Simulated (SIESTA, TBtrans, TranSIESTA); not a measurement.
# point contact of two Rh(111) tips, apexes (Rh and Rh) 2.71 Å apart as built, 3 x 3 cell (relaxed at zero bias, lead layers held): electron transport, part 4 of 4

The experiment to be met: low-temperature conductance histograms of Rh, Pd, Ir and Pt show a single peak, centred between 1.5 and 2.5 G0, taken as a one-atom contact (Quantum properties of atomic-sized conductors (review, 2002), arXiv cond-mat/0208239). Which level of theory is enough for the transmission of point contact of two Rh(111) tips, apexes (Rh and Rh) 2.71 Å apart as built, 3 x 3 cell (relaxed at zero bias, lead layers held)? The current runs along the third cell vector; the first and last atoms are layers of the leads.

SIESTA 5.4.2, TBtrans 5.4.2 and TranSIESTA 5.4.2; PBE, numerical atomic orbitals (SZP), PseudoDojo norm-conserving files converted to PSML; other levels are named step by step (the session's first sound run).

So far, transmission at the Fermi level: step 5 (T(E) at 0 V, case PBE, SZP, periodic) 1.80; step 7 (case basis SZ) 1.71; step 9 (case basis DZP) 1.73; step 11 (LDA PseudoDojo norm-conserving, case functional LDA) 1.78; step 12 (case transverse k mesh 1×1) 1.67.

### Step 14. T(E) at 0 V

This step: PBE, numerical atomic orbitals (SZP), PseudoDojo norm-conserving files converted to PSML; open system by non-equilibrium Green functions (TBtrans 5.4.2).

TBT.fdf

```
TS.Voltage 0 eV
%block TBT.k
  4 0 0 0.0
  0 4 0 0.0
  0 0 1 0.0
%endblock TBT.k
%block TBT.Contour.line
  from -1.02 eV to 1.02 eV
  delta 0.04 eV
  method mid-rule
%endblock TBT.Contour.line
TBT.T.Bulk true
TBT.DOS.Gf true
TBT.T.Eig 5
TBT.Elecs.Eta 0.0001 eV
%include DEV.fdf
```

On the command line:

```sh
> OMP_NUM_THREADS=1 mpirun -n 8 tbtrans TBT.fdf > open.tbt0.out
```

Log:

```text
[set-up: chosen lines alone; mixer, timer, moment and ruler lines and repeats of a warning are left out throughout]
                           *  WELCOME TO TBtrans  *
reinit: Reading from file TBT.fdf
reinit: System Label: DEV
tbt: Number of transport k-points = 10
tbt: Electronic temperature (reference)             =  300.0000 K
tbt: No applied bias
tbt:           >> Electrodes <<
tbt: >> Left
tbt:   Chemical shift                               =    0.000000 eV
tbt:   Electronic temperature                       =  300.000000 K
tbt:   Electrode self-energy imaginary Eta          =  0.1000E-03 eV
tbt: >> Right
tbt:   Chemical shift                               =    0.000000 eV
tbt:   Electronic temperature                       =  300.000000 K
tbt:   Electrode self-energy imaginary Eta          =  0.1000E-03 eV
ts:              >> TBtrans contour <<
 Left principal cell is perfect!
 Right principal cell is perfect!
Region (17): [A]-device
  [ 28 -- 44 ]
  [ 1 -- 27 ]
  [ 28 -- 32 ]
  [ 45 -- 71 ]
  [ 32 -- 44 ]
Region (2): [TRI] device region
tbt: [memory] sum of electrode and sparse: 34.140 MB
tbt: Estimated file size of DEV.TBT.nc: 1.822 MB
[...]
Currents (ensure entire Fermi function window):
Left -> Right, V [V] / I [A]:  0.00000     V /  0.00000     A
Left -> Right, V [V] / P [W]:  0.00000     V /  0.00000     W
```

It took 8.2 min on 8 MPI ranks of Arm Neoverse N1, shared host; peak memory 0.85 GiB.

The run finished with changed settings (negf = true); it serves as a test.

The cycle met its tolerances with 0.93 electrons too many, so this case is not a sound solution and its transmission is not used. The charge balance is the check that shows it.

The two runs compared:

| quantity | this run | sound run | difference |
| --- | --- | --- | --- |
| transmission at the Fermi level | 1.8510 | 1.7981 | 0.0530 |
| conductance (G₀) | 1.9383 | 1.8929 | 0.0454 |

### Step 15. Levels compared

This step: transmission of one junction over levels of basis, functional and code, with cost (SIESTA post-processed).

The levels are set side by side. They share one geometry, unless a row names other leads, so they differ by the settings that each row names.

Times from shared hosts; unsound rungs are left out. Ladder, by row:

| level | program | T at E_F, sum over listed spins | conductance (G0) | r.m.s. of T(E) from the first row | core-minutes, all zero-bias steps |
| --- | --- | --- | --- | --- | --- |
| PBE, SZP, periodic | TBtrans | 1.798 | 1.893 | 0 | 209.1 |
| basis SZ | TBtrans | 1.714 | 1.735 | 0.3167 | 108.4 |
| basis DZP | TBtrans | 1.73 | 1.821 | 0.06615 | 623.7 |
| functional LDA | TBtrans | 1.784 | 1.872 | 0.06711 | 219.7 |
| transverse k mesh 1×1 | TBtrans | 1.671 | 1.702 | 0.71 | 151 |

1e-10 stands for smaller values and for energies where a level's lead has no channel. The transmission by energy, zero at the Fermi level:

| energy (eV) | PBE, SZP, periodic | basis SZ | basis DZP | functional LDA | transverse k mesh 1×1 |
| --- | --- | --- | --- | --- | --- |
| -1.000 | 1.08 | 1.56 | 1.09 | 1.08 | 1.16 |
| -0.840 | 0.938 | 1.49 | 0.954 | 0.927 | 0.431 |
| -0.720 | 1.16 | 1.57 | 1.18 | 1.14 | 0.464 |
| -0.560 | 1.93 | 1.96 | 2.02 | 1.86 | 1.90 |
| -0.440 | 2.94 | 2.95 | 2.93 | 2.88 | 2.19 |
| -0.280 | 2.74 | 2.65 | 2.61 | 2.87 | 0.995 |
| -0.160 | 1.99 | 1.77 | 1.86 | 2.08 | 1.43 |
| 0.000 | 1.80 | 1.71 | 1.73 | 1.78 | 1.67 |
| 0.160 | 2.33 | 2.20 | 2.33 | 2.35 | 2.51 |
| 0.240 | 2.68 | 2.70 | 2.69 | 2.68 | 2.89 |
| 0.280 | 2.41 | 2.55 | 2.44 | 2.35 | 2.88 |
| 0.440 | 2.00 | 2.44 | 2.06 | 2.03 | 1.97 |
| 0.520 | 2.46 | 1.49 | 2.42 | 2.32 | 2.09 |
| 0.560 | 1.71 | 1.24 | 1.67 | 1.61 | 2.70 |
| 0.720 | 1.10 | 1.08 | 1.11 | 1.09 | 0.909 |
| 0.840 | 1.02 | 1.03 | 1.04 | 1.02 | 0.104 |
| 1.000 | 0.991 | 0.982 | 0.986 | 1.00 | 0.270 |

### Step 16. What came out

```
conductance, PBE, SZP, periodic                                                      : 1.89 G₀
conductance, basis SZ                                                                : 1.73 G₀
conductance, basis DZP                                                               : 1.82 G₀
conductance, functional LDA                                                          : 1.87 G₀
conductance, transverse k mesh 1×1                                                   : 1.70 G₀
largest force component left on a free atom in the relaxation shown, at its settings : 0.0364 eV/Å
```

What this shows: With T(E) at one k-point, a test of sampling and no level, the conductance is 1.70 G0. The conductance is 1.82 G0 by basis DZP and spans 1.73 (basis SZ) to 1.89 G0 (PBE, SZP, periodic) over the 4 levels of the ladder counted here; side tests aren't counted. So the choice hardly matters here. Against the experiment, the case PBE, SZP, periodic gives 1.89 G0, which agrees; 5 of the 5 cases fall between 1.5 and 2.5 G0. A histogram averages over many geometries, of which this is one. Among rungs that give a conductance the cost spans 108 to 624 core-minutes on shared hosts, where costs within about 30 % count as alike and the number of cycles enters too; among the ladder's rungs the cheapest within 10 % of the conductance by PBE, SZP, periodic is basis SZ, a match at the Fermi level that need not hold over the whole curve. The lower face lies in the electrode layer itself, so the junction's own Hamiltonian is kept there and the leads enter by their self-energies alone. In the case transverse k mesh 1×1 T(E) doesn't run one way near the Fermi level; it lies from 1.4 to 2.2 within 0.08 eV. T(E) is not on one transverse mesh throughout (4×4 and 1×1), so differences between cases hold the meshes' errors too. After the relaxation the apexes stand 2.82 Å apart. Of the session's 20 records, 6 are not shown: repeated electrode runs and relaxations, cycles of the same form as earlier ones, some side tests of settings, or summaries that rest on unsound runs.

[Logs are printed without paths, hosts, clocks, repeated set-up lines and the standing remarks that a program may print on its own settings, such as how far it seeks lower states.]

[Hosts, paths, dates, database ids (printed as entryN), source tags and the programs' standing remarks are cut or masked in the printed files.]

[The hand estimate by Mott's formula is printed only where it lies within 25 % of the full integral.]
